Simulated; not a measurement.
# SiO2 (P3_121): Be_Si, q = −1

How does the lattice of SiO2 (P3_121) respond to Be_Si at charge −1, and which states lie at the filling edge? The model is a cell of 72 host atoms with 1 Si taken out and 1 Be put in.

Calculated with an electronic-structure code; plane-wave PAW DFT, r2SCAN; relaxation and single points of a defect supercell at fixed charge in a uniform background.

### 1. The starting structure

The cell holds 72 atoms: 23 Si, 48 O and 1 Be. Cell: a = 9.842 Å, b = 9.842 Å, c = 10.833 Å, α = 90.0°, β = 90.0°, γ = 120.0°. It derives from SiO2 (space group P3_121). Nearest the centre at fractional (0.266, 0.266, 0.500): Be10 at 0.00 Å, O9 at 1.61 Å, O14 at 1.61 Å, O16 at 1.62 Å, O4 at 1.62 Å, Si30 at 3.06 Å, Si38 at 3.06 Å, Si12 at 3.06 Å. The cell carries charge −1.

Screening for the image-charge correction: ε∞ = (2.49, 2.49, 2.52), ε0 = (4.64, 4.64, 4.86), computed on the host (DFPT, PBEsol, on the r2SCAN cell), and a cell off the functional's own equilibrium shifts the ionic part.

The cell's shortest repeat is 9.8 Å.

The total moment is held at 1 μB.

### 2. Geometry, r2SCAN

Each atom starts 0.05 Å or so off its site in a random direction: a symmetric start keeps its symmetry, and would miss off-centre moves and Jahn–Teller distortions. Forces are taken at one point at (¼, ¼, ¼). The cell holds 1 electron more than the neutral one, with a uniform background that keeps it neutral on the whole. The electron count is odd, so at least one spin is unpaired; this run locks the moment at 1 μB.

Input file qm1_M1.relax/input.yaml:

```yaml
crystal:
  lattice:
    - [9.84220413, 0.0, 0.0]
    - [-4.92110207, 8.52359881, 0.0]
    - [0.0, 0.0, 10.83306953]
  atoms:
    - { symbol: Si, position: [0.26551436, 0.26551436, 0.0] }
    - { symbol: Si, position: [0.0, 0.23448564, 0.33333333] }
    - { symbol: Si, position: [0.23448564, 0.0, 0.16666667] }
    - { symbol: O, position: [0.13451903, 0.2066065, 0.39229212] }
    - { symbol: O, position: [0.2933935, 0.42791253, 0.05895878] }
    - { symbol: O, position: [0.07208747, 0.36548097, 0.22562545] }
    - { symbol: O, position: [0.2066065, 0.13451903, 0.10770788] }
    - { symbol: O, position: [0.36548097, 0.07208747, 0.27437455] }
    - { symbol: O, position: [0.42791253, 0.2933935, 0.44104122] }
    - { symbol: Be, position: [0.26551436, 0.26551436, 0.5] }
    - { symbol: Si, position: [0.0, 0.23448564, 0.83333333] }
    - { symbol: Si, position: [0.23448564, 0.0, 0.66666667] }
    - { symbol: O, position: [0.13451903, 0.2066065, 0.89229212] }
    - { symbol: O, position: [0.2933935, 0.42791253, 0.55895878] }
    - { symbol: O, position: [0.07208747, 0.36548097, 0.72562545] }
    - { symbol: O, position: [0.2066065, 0.13451903, 0.60770788] }
    - { symbol: O, position: [0.36548097, 0.07208747, 0.77437455] }
    - { symbol: O, position: [0.42791253, 0.2933935, 0.94104122] }
    - { symbol: Si, position: [0.26551436, 0.76551436, 0.0] }
    - { symbol: Si, position: [0.0, 0.73448564, 0.33333333] }
    - { symbol: Si, position: [0.23448564, 0.5, 0.16666667] }
    - { symbol: O, position: [0.13451903, 0.7066065, 0.39229212] }
    - { symbol: O, position: [0.2933935, 0.92791253, 0.05895878] }
    - { symbol: O, position: [0.07208747, 0.86548097, 0.22562545] }
    - { symbol: O, position: [0.2066065, 0.63451903, 0.10770788] }
    - { symbol: O, position: [0.36548097, 0.57208747, 0.27437455] }
    - { symbol: O, position: [0.42791253, 0.7933935, 0.44104122] }
    - { symbol: Si, position: [0.26551436, 0.76551436, 0.5] }
    - { symbol: Si, position: [0.0, 0.73448564, 0.83333333] }
    - { symbol: Si, position: [0.23448564, 0.5, 0.66666667] }
    - { symbol: O, position: [0.13451903, 0.7066065, 0.89229212] }
    - { symbol: O, position: [0.2933935, 0.92791253, 0.55895878] }
    - { symbol: O, position: [0.07208747, 0.86548097, 0.72562545] }
    - { symbol: O, position: [0.2066065, 0.63451903, 0.60770788] }
    - { symbol: O, position: [0.36548097, 0.57208747, 0.77437455] }
    - { symbol: O, position: [0.42791253, 0.7933935, 0.94104122] }
    - { symbol: Si, position: [0.76551436, 0.26551436, 0.0] }
    - { symbol: Si, position: [0.5, 0.23448564, 0.33333333] }
    - { symbol: Si, position: [0.73448564, 0.0, 0.16666667] }
    - { symbol: O, position: [0.63451903, 0.2066065, 0.39229212] }
    - { symbol: O, position: [0.7933935, 0.42791253, 0.05895878] }
    - { symbol: O, position: [0.57208747, 0.36548097, 0.22562545] }
    - { symbol: O, position: [0.7066065, 0.13451903, 0.10770788] }
    - { symbol: O, position: [0.86548097, 0.07208747, 0.27437455] }
    - { symbol: O, position: [0.92791253, 0.2933935, 0.44104122] }
    - { symbol: Si, position: [0.76551436, 0.26551436, 0.5] }
    - { symbol: Si, position: [0.5, 0.23448564, 0.83333333] }
    - { symbol: Si, position: [0.73448564, 0.0, 0.66666667] }
    - { symbol: O, position: [0.63451903, 0.2066065, 0.89229212] }
    - { symbol: O, position: [0.7933935, 0.42791253, 0.55895878] }
    - { symbol: O, position: [0.57208747, 0.36548097, 0.72562545] }
    - { symbol: O, position: [0.7066065, 0.13451903, 0.60770788] }
    - { symbol: O, position: [0.86548097, 0.07208747, 0.77437455] }
    - { symbol: O, position: [0.92791253, 0.2933935, 0.94104122] }
    - { symbol: Si, position: [0.76551436, 0.76551436, 0.0] }
    - { symbol: Si, position: [0.5, 0.73448564, 0.33333333] }
    - { symbol: Si, position: [0.73448564, 0.5, 0.16666667] }
    - { symbol: O, position: [0.63451903, 0.7066065, 0.39229212] }
    - { symbol: O, position: [0.7933935, 0.92791253, 0.05895878] }
    - { symbol: O, position: [0.57208747, 0.86548097, 0.22562545] }
    - { symbol: O, position: [0.7066065, 0.63451903, 0.10770788] }
    - { symbol: O, position: [0.86548097, 0.57208747, 0.27437455] }
    - { symbol: O, position: [0.92791253, 0.7933935, 0.44104122] }
    - { symbol: Si, position: [0.76551436, 0.76551436, 0.5] }
    - { symbol: Si, position: [0.5, 0.73448564, 0.83333333] }
    - { symbol: Si, position: [0.73448564, 0.5, 0.66666667] }
    - { symbol: O, position: [0.63451903, 0.7066065, 0.89229212] }
    - { symbol: O, position: [0.7933935, 0.92791253, 0.55895878] }
    - { symbol: O, position: [0.57208747, 0.86548097, 0.72562545] }
    - { symbol: O, position: [0.7066065, 0.63451903, 0.60770788] }
    - { symbol: O, position: [0.86548097, 0.57208747, 0.77437455] }
    - { symbol: O, position: [0.92791253, 0.7933935, 0.94104122] }
  host:
    repeats: [2, 2, 2]
    atoms:
      - { symbol: Si, position: [0.53102872, 0.53102872, 0.0] }
      - { symbol: Si, position: [0.0, 0.46897128, 0.66666667] }
      # ... 7 more atoms of the perfect host
total_charge: -1
basis:
  ecutwfc: 500
  xc_grid: 2
hamiltonian:
  xc: r2scan
  pseudopotentials: { kind: paw, paw: { folder: soft_1 } }
kpoints:
  mp_grid: { grid: [1, 1, 1], shift: [0.25, 0.25, 0.25] }
magnetization:
  spin_polarized: true
  initial_magnetization: 1
  spin_locking: { lock_magnetization: hard }
scf:
  occupations: { method: fixed }
  max_iter: 100
output:
  forces: true
  charged_corrections:
    epsilon: [2.49, 2.49, 2.52]
    static_epsilon: [4.64, 4.64, 4.86]
    defect_position: [0.265514, 0.265514, 0.5]
relax:
  f_tol: 0.02
  max_steps: 80
  random_displacement: { amplitude: 0.05, seed: 5765 }
checkpoint:
  write: "../qm1_M1.relax.run"
  compress: false
  write_wavefunctions: true
  write_every: 100000
```

Launch:

```console
dft run input.yaml --threads 4 --pin off --max-ram 15073MiB --backend cpu --events-out ev --progress --plain --runs-dir out
```

Numbers of over 12 decimals in the logs are rounded to 6 here.

What it wrote:

```text
[... repeated set-up lines and file paths are left out, and long positions are rounded to six places ...]
Warning: This run holds its total moment fixed (magnetization.spin_locking.lock_magnetization: hard) and mixes its density by anderson or broyden (scf.mixing.algorithm, typed or taken by auto). [...]
Engine: dft, aarch64-unknown-linux-gnu
Pseudopotentials: kind: paw
Pseudopotential: Si, paw, valence charge 4, recommended cutoff 500 eV (meta_gga), soft_1/Si.paw
Pseudopotential: O, paw, valence charge 6, recommended cutoff 500 eV (meta_gga), soft_1/O.paw
Pseudopotential: Be, paw, valence charge 2, recommended cutoff 500 eV (meta_gga), soft_1/Be.paw
Functional definition: r2SCAN
  parameter k0 = 0.174
  parameter k1 = 0.065
  parameter a1 = 4.9479
  exchange = r2scan_x(k0 = k0, k1 = k1, a1 = a1)
  correlation = r2scan_c
Crystal: 72 atoms, lattice volume = 908.797 Å³
Basis set: ecut = 500 eV, 23025 PW (Γ), exchange–correlation on 144×144×160 points (8 copies of the dense FFT grid, shifted against one another)
Bands: 264, of which v1, the nominal top of the filled ones, is band 192 counted from 1 (191 counted from 0)
Symmetry: 1 space group operations
k-points: 1
Non-local potential: Si, projectors of the file, l = 0: 2, l = 1: 2, l = 2: 1
Non-local potential: O, projectors of the file, l = 0: 2, l = 1: 2, l = 2: 1
Non-local potential: Be, projectors of the file, l = 0: 2, l = 1: 2, l = 2: 1
PAW form: soft (Blöchl's): semilocal exchange-correlation on the pseudo side does not see the compensation charge
PAW frozen core: Si, regenerated for the run's functional (the file was generated under x = pbe(κ = 0.804, μ = 0.219515), c = pbe(β = 0.066725))
PAW frozen core: O, regenerated for the run's functional (the file was generated under x = pbe(κ = 0.804, μ = 0.219515), c = pbe(β = 0.066725))
PAW frozen core: Be, regenerated for the run's functional (the file was generated under x = pbe(κ = 0.804, μ = 0.219515), c = pbe(β = 0.066725))
PAW one-centre angular grid: Si, 302 points (default); XC on 160 Gauss nodes
PAW one-centre angular grid: O, 302 points (default); XC on 160 Gauss nodes
PAW one-centre angular grid: Be, 302 points (default); XC on 224 Gauss nodes
Initial density: superposition of atomic densities (chi_scale 0.1, normalization cell, long waves kept (reshape's long-wave potential 0.11 eV rms))
Starting moments: Σ|m| = 1 μB on 72 of 72 sites
Initial wavefunctions: pseudopotential atomic-orbital guess
Functional: x = r2scan, c = r2scan; τ floored in thin density (d = 2e-4 eV/Å³)
SCF iter   1: F=—  HF=-42189.860321 eV  |F-HF|=—  |Δ(HF+E_count)|=         —  Δρ=6.42e-2 (↑6.30e-2 ↓6.42e-2)  dr2=1.33e2  dr2_τ=3.98e0  dr2_m=6.62e-1  M=1.000 μB ∫|m|=1.047 μB  β_m=1.20  ethr=3.10e-3  ⟨swp⟩=5.0  Hψ=1718  notcnv=0  defer=138
preconditioner: auto → Resta (q_TF=auto, 2.362 Å⁻¹)  ε∞=2.6  [insulator: Δε(μ)=0.262 eV  Ē_g=19.095 eV  n_scr=212 (ndim 8)  ℏωp=24.1 eV  f_vac=0.004  ε∞_Penn≈2.6]
spin=Collinear: Resta preconditioning applied to the charge; magnetization (m = ρ↑ − ρ↓) channel mixes plain (no charge-response kernel on spin).
SCF iter   2: F=—  HF=-42164.920417 eV  |F-HF|=—  |Δ(HF+E_count)|=    2.49e1  Δρ=3.13e-2 (↑3.13e-2 ↓3.11e-2)  dr2=3.38e1  dr2_τ=3.99e-1  dr2_m=3.48e-3  M=1.000 μB ∫|m|=1.139 μB  β_m=1.20  ethr=3.10e-3  ⟨swp⟩=3.0  Hψ=941  notcnv=0  defer=140  κ⁻¹=1.0e0(r=1)
SCF iter   3: F=—  HF=-42163.254411 eV  |F-HF|=—  |Δ(HF+E_count)|=    1.67e0  Δρ=2.11e-2 (↑1.62e-2 ↓2.11e-2)  dr2=6.88e0  dr2_τ=1.41e-1  dr2_m=3.79e-1  M=1.000 μB ∫|m|=1.228 μB  β_m=1.20  ethr=3.10e-3  ⟨swp⟩=3.0  Hψ=1027  notcnv=0  defer=139  κ⁻¹=8.2e-2(r=2)
SCF iter   4: F=—  HF=-42163.506477 eV  |F-HF|=—  |Δ(HF+E_count)|=   2.52e-1  Δρ=1.29e-2 (↑1.26e-2 ↓1.29e-2)  dr2=3.30e0  dr2_τ=5.60e-2  dr2_m=5.25e-3  M=1.000 μB ∫|m|=1.159 μB  β_m=1.20  ethr=1.80e-3  ⟨swp⟩=2.0  Hψ=844  notcnv=0  defer=140  κ⁻¹=1.8e-2(r=3)
SCF iter   5: F=—  HF=-42164.198260 eV  |F-HF|=—  |Δ(HF+E_count)|=   6.92e-1  Δρ=1.71e-2 (↑5.92e-3 ↓1.71e-2)  dr2=3.72e0  dr2_τ=8.17e-2  dr2_m=5.15e-1  M=1.000 μB ∫|m|=1.217 μB  β_m=1.20  ethr=8.60e-4  ⟨swp⟩=3.0  Hψ=690  notcnv=0  defer=141  κ⁻¹=4.0e-3(r=4)
SCF iter   6: F=—  HF=-42164.002426 eV  |F-HF|=—  |Δ(HF+E_count)|=   1.96e-1  Δρ=8.57e-3 (↑4.96e-3 ↓8.57e-3)  dr2=1.07e0  dr2_τ=2.04e-2  dr2_m=8.69e-2  M=1.000 μB ∫|m|=1.150 μB  β_m=1.20  ethr=8.60e-4  ⟨swp⟩=2.0  Hψ=837  notcnv=0  defer=141  κ⁻¹=1.7e-3(r=5)
SCF iter   7: F=—  HF=-42164.049892 eV  |F-HF|=—  |Δ(HF+E_count)|=   4.75e-2  Δρ=3.73e-3 (↑1.06e-3 ↓3.73e-3)  dr2=1.60e-1  dr2_τ=3.41e-3  dr2_m=3.07e-2  M=1.000 μB ∫|m|=1.151 μB  β_m=1.20  ethr=2.80e-4  ⟨swp⟩=2.5  Hψ=692  notcnv=0  defer=141  κ⁻¹=1.7e-4(r=6)
SCF iter   8: F=—  HF=-42164.052118 eV  |F-HF|=—  |Δ(HF+E_count)|=   2.23e-3  Δρ=9.28e-4 (↑6.93e-4 ↓9.28e-4)  dr2=1.41e-2  dr2_τ=4.09e-4  dr2_m=1.12e-3  M=1.000 μB ∫|m|=1.140 μB  β_m=1.20  ethr=4.17e-5  ⟨swp⟩=2.0  Hψ=843  notcnv=0  defer=141  κ⁻¹=1.7e-4(r=7)
SCF iter   9: F=—  HF=-42164.055676 eV  |F-HF|=—  |Δ(HF+E_count)|=   3.56e-3  Δρ=5.85e-4 (↑5.33e-4 ↓5.85e-4)  dr2=6.98e-3  dr2_τ=1.60e-4  dr2_m=6.63e-5  M=1.000 μB ∫|m|=1.140 μB  β_m=1.20  ethr=3.67e-6  ⟨swp⟩=2.0  Hψ=691  notcnv=0  defer=141  κ⁻¹=2.3e-5(r=8)
[...]
relax step   7: F+E_penalty+E_count = -42167.11632496 eV  Δ(F+E_penalty+E_count) = -1.967e-3 eV  max|allowed force component| = 3.009e-2 eV/Å  Δτ_max = 0.0227 Å  (12 SCF iters, accepted)
[...]
relax step   8: F+E_penalty+E_count = -42167.11666188 eV  Δ(F+E_penalty+E_count) = -3.369e-4 eV  max|allowed force component| = 1.195e-2 eV/Å  Δτ_max = 0.0097 Å  (11 SCF iters, accepted)
NSCF: frozen V_eff on 1 k-points
the band table was solved once a step of the walk had ended and its energy, with any forces and stress, was formed, with the checks that follow a solve (2887 applications of the Hamiltonian). They found nothing against the state; [...]
iter 1 solved again at ethr=8.11e-12 eV; its pass at ethr=3.10e-3 eV (dr2=3.11e-8 eV) is discarded
SCF iter   1: F=—  HF=-42167.116662 eV  |F-HF|=—  |Δ(HF+E_count)|=         —  Δρ=1.32e-6 (↑1.13e-6 ↓1.32e-6)  dr2=3.11e-8  dr2_τ=8.15e-10  dr2_m=1.03e-9  M=1.000 μB ∫|m|=1.141 μB  β_m=1.20  ethr=8.11e-12  ⟨swp⟩=1.0  Hψ=1468  notcnv=0
SCF iter   2: F=-42167.116662 eV  HF=-42167.116662 eV  |F-HF|=1.90e-8  |Δ(HF+E_count)|=   1.36e-8  Δρ=8.79e-7 (↑8.63e-7 ↓8.79e-7)  dr2=1.63e-8  dr2_τ=4.02e-10  dr2_m=2.34e-10  M=1.000 μB ∫|m|=1.141 μB  ethr=8.11e-12  ⟨swp⟩=3.0  Hψ=1066  notcnv=0
SCF 9 converged in 2 iterations: F = -42167.116662 eV  dr2 = 1.63e-8
NSCF: frozen V_eff on 1 k-points
the band table was solved once a step of the walk had ended and its energy, with any forces and stress, was formed, with the checks that follow a solve (1841 applications of the Hamiltonian). They found nothing against the state; [...]
SCF converged after 2 iterations
Stability not checked: this state was not tested for a lower state beside it, because the mixer in use, unlike msr1, does not test its closes by its own steps (another_mixer; see scf.mixing.algorithm and scf.lower_state_search)
Magnetization: 1.0000 μB (192.0000 up, 191.0000 down)
Absolute magnetization: 1.1411 μB (∫|ρ↑−ρ↓|, with the PAW one-centre terms)
Spin contamination: 0.0045 ħ² per cell (⟨S²⟩ above its minimum at these occupations)
Per-site moments (μB) at R_I (Å): [(-7.2979476878371116e-6, 0.664970), (-0.00113524, 0.658137), (-1.4582670781294642e-5, 0.661631), [... 69 left out ...]
Free energy (F): -42167.116662 eV
Harris-Foulkes:  -42167.116662 eV  (|F-HF|=1.90e-8)
Internal energy: -42167.116662 eV  (E = F + TS)
E sigma→0 (E₀):  -42167.116662 eV
Fermi energy:    2.841323 (↑ 2.532190, ↓ 2.841323) eV
--- Per-component energies (eV) ---
  E_band       = -1962.032215
  E_kinetic    = 9380.406137
  E_local      = -23418.696622  (includes V_loc(G=0)·N_el)
  E_nonlocal   = 2977.676798
  E_hartree    = 8590.133472
  E_xc         = -4693.768499
  E_vxc        = -6202.312340  (∫ρ·V_xc dr)
  E_paw        = -19945.241135  (= ΣΔE_a)
  E_vpaw       = -2268.180519  (= ΣTr[D̂ρ^β])
  E_aug_tail   = 0.013686  (compensation charges beyond the density's cutoff)
  E_vtau       = 388.793259  (kinetic-family band-sum trace: ∫τ·v_τ [+ j·A + Jᵃ·Aᵃ] dr)
  E_ewald      = -15054.337336
  E_core_change = -3.303162  (= ΣΔE_core)
  E_smearing   = -0.000000  (= −TS)
  E_closure    = -0.000000  (closes the sum)
  E_deformation_potential = -11.725398  (in the stress; not in F)
  Σ components = -42167.116662   (vs F -42167.116662, Δ=0.00e0)
--- Forces (eV/Å), atoms counted from 1 ---
  atom   1  Si     0.00043695     0.00191881     0.00156641
  atom   2  Si     0.01189289     0.00103757     0.00942426
  [... 1 atom left out ...]
  atom   4  O     -0.00994477     0.00171697     0.00014402
  [... 4 atoms left out ...]
  atom   9  O      0.00412982     0.00481787     0.00393074
  atom  10  Be    -0.00709448    -0.01011021    -0.00331760
  [... 1 atom left out ...]
  atom  12  Si    -0.00028773     0.00466645    -0.00898554
  [... 1 atom left out ...]
  atom  14  O      0.00466356    -0.00190604    -0.00275242
  [... 1 atom left out ...]
  atom  16  O      0.00128946    -0.00161986     0.00122804
  [... 13 atoms left out ...]
  atom  30  Si    -0.00027313     0.00257096    -0.00248155
  [... 1 atom left out ...]
  atom  32  O      0.00205907    -0.00157172    -0.00080457
  [... 5 atoms left out ...]
  atom  38  Si     0.00192035     0.00477359     0.00853879
  [... 34 atoms left out ...]
  max |Σ_I F_I| component: 3.85e-4 eV/Å
--- Charged-cell corrections in eV (Makov–Payne, q = -1.000 e, ε = [4.640, 4.640, 4.860]) ---
  F (periodic)     = -42167.116662  (uncorrected; the corrections below are reported, never added to it)
  E_corr1          = +0.447975  (monopole, q²α_M/2ε̄L, of the cell on which ε is isotropic)
  F Makov-Payne    = -42166.668687  (F + E_corr1; no measured alignment; for a localised charge, not one spread in a band: unchecked)
  no potential alignment in this run, which stands beside a crystal: run the host's input off dft write-host-input, and read the two finished runs by dft place-levels (neither reads a slab, a wire or a sheet, whose cell leaves a vacuum)
--- Band table (eV) ---
  k-point 0 ↑: bands = ["-18.4118", "-18.2586", "-18.2398", "-18.1865", [... 256 left out ...] "14.8356", "14.8853", "14.9398", "15.0002"]
  k-point 0 ↓: bands = ["-18.4100", "-18.2565", "-18.2368", "-18.1847", [... 256 left out ...] "14.8422", "14.8917", "14.9498", "15.0085"]
--- Relaxed structure (8 steps of the walk, 7 accepted, 0 SCFs on fresh bases) ---
  F+E_penalty+E_count = -42167.11666188 eV   max|allowed force component| = 1.195e-2 eV/Å
  atoms:
    - { symbol: Si, position: [0.265152, 0.264795, 0.000161] }
    - { symbol: Si, position: [0.007454, 0.232686, 0.337687] }
    [... 1 atom left out ...]
    - { symbol: O, position: [0.143129, 0.205548, 0.391069] }
    [... 4 atoms left out ...]
    - { symbol: O, position: [0.434249, 0.295266, 0.447458] }
    - { symbol: Be, position: [0.273097, 0.273047, 0.500294] }
    [... 1 atom left out ...]
    - { symbol: Si, position: [0.233125, 0.007404, 0.662706] }
    [... 1 atom left out ...]
    - { symbol: O, position: [0.295210, 0.434400, 0.552523] }
    [... 1 atom left out ...]
    - { symbol: O, position: [0.206225, 0.143274, 0.609565] }
    [... 13 atoms left out ...]
    - { symbol: Si, position: [0.236808, 0.498993, 0.661419] }
    [... 1 atom left out ...]
    - { symbol: O, position: [0.290501, 0.929738, 0.557289] }
    [... 5 atoms left out ...]
    - { symbol: Si, position: [0.498976, 0.236572, 0.338809] }
    [... 34 atoms left out ...]
```

Wall time 7.6 min (4 threads of Arm Neoverse V1, shared host); peak memory 3.6 GiB; 30 min of CPU time.

Step by step:

```
step  energy less that of the first step (eV)  largest force component (eV/Å)
   1                                   0.0000                          4.2211
   2                                  -1.7046                          2.5519
   3                                  -2.7575                          0.8633
   4                                  -2.9964                          0.4630
   5                                  -2.9876                          0.6071
   6                                  -3.0532                          0.0763
   7                                  -3.0551                          0.0301
   8                                  -3.0555                          0.0120
```

Relaxation step 5 was tried and not accepted.

The atoms that moved most (Å, from the sites as typed, ahead of the random displacement, the mean shift of all atoms taken out):

```csv
atom,dx,dy,dz,length
Si12,-0.055,0.058,-0.045,0.092
Si2,0.077,-0.021,0.045,0.091
O14,-0.020,0.050,-0.072,0.089
O16,-0.052,0.069,0.018,0.089
O4,0.084,-0.015,-0.015,0.087
O9,0.048,0.010,0.068,0.083
Be10,0.032,0.059,0.001,0.067
Si30,0.022,-0.014,-0.059,0.064
```

The largest force component ends at 0.0119 eV/Å, within the tolerance of 0.02 eV/Å. The energy fell by 3.06 eV, counted from the randomly displaced start.

Neighbours of Be10 at the end:

| atom | distance (Å) |
| --- | --- |
| O14 | 1.595 |
| O9 | 1.595 |
| O16 | 1.620 |
| O4 | 1.621 |
| Si30 | 2.986 |
| Si38 | 2.988 |
| Si12 | 3.010 |
| Si2 | 3.010 |

(Continued in part 2 of 2.)

[Logs are printed without paths, hosts, clocks, repeated set-up lines and the standing remarks that a program may print on its own settings, such as how far it seeks lower states.]

[Hosts, paths, dates, database ids (printed as entryN), source tags and the programs' standing remarks are cut or masked in the printed files.]

[A defect's name tells the site on which it was built; relaxed atoms can leave that site.]

[For some hosts the program warned that the k-mesh of the response run may be too coarse for force constants and the static dielectric constant; such warnings are not shown here.]
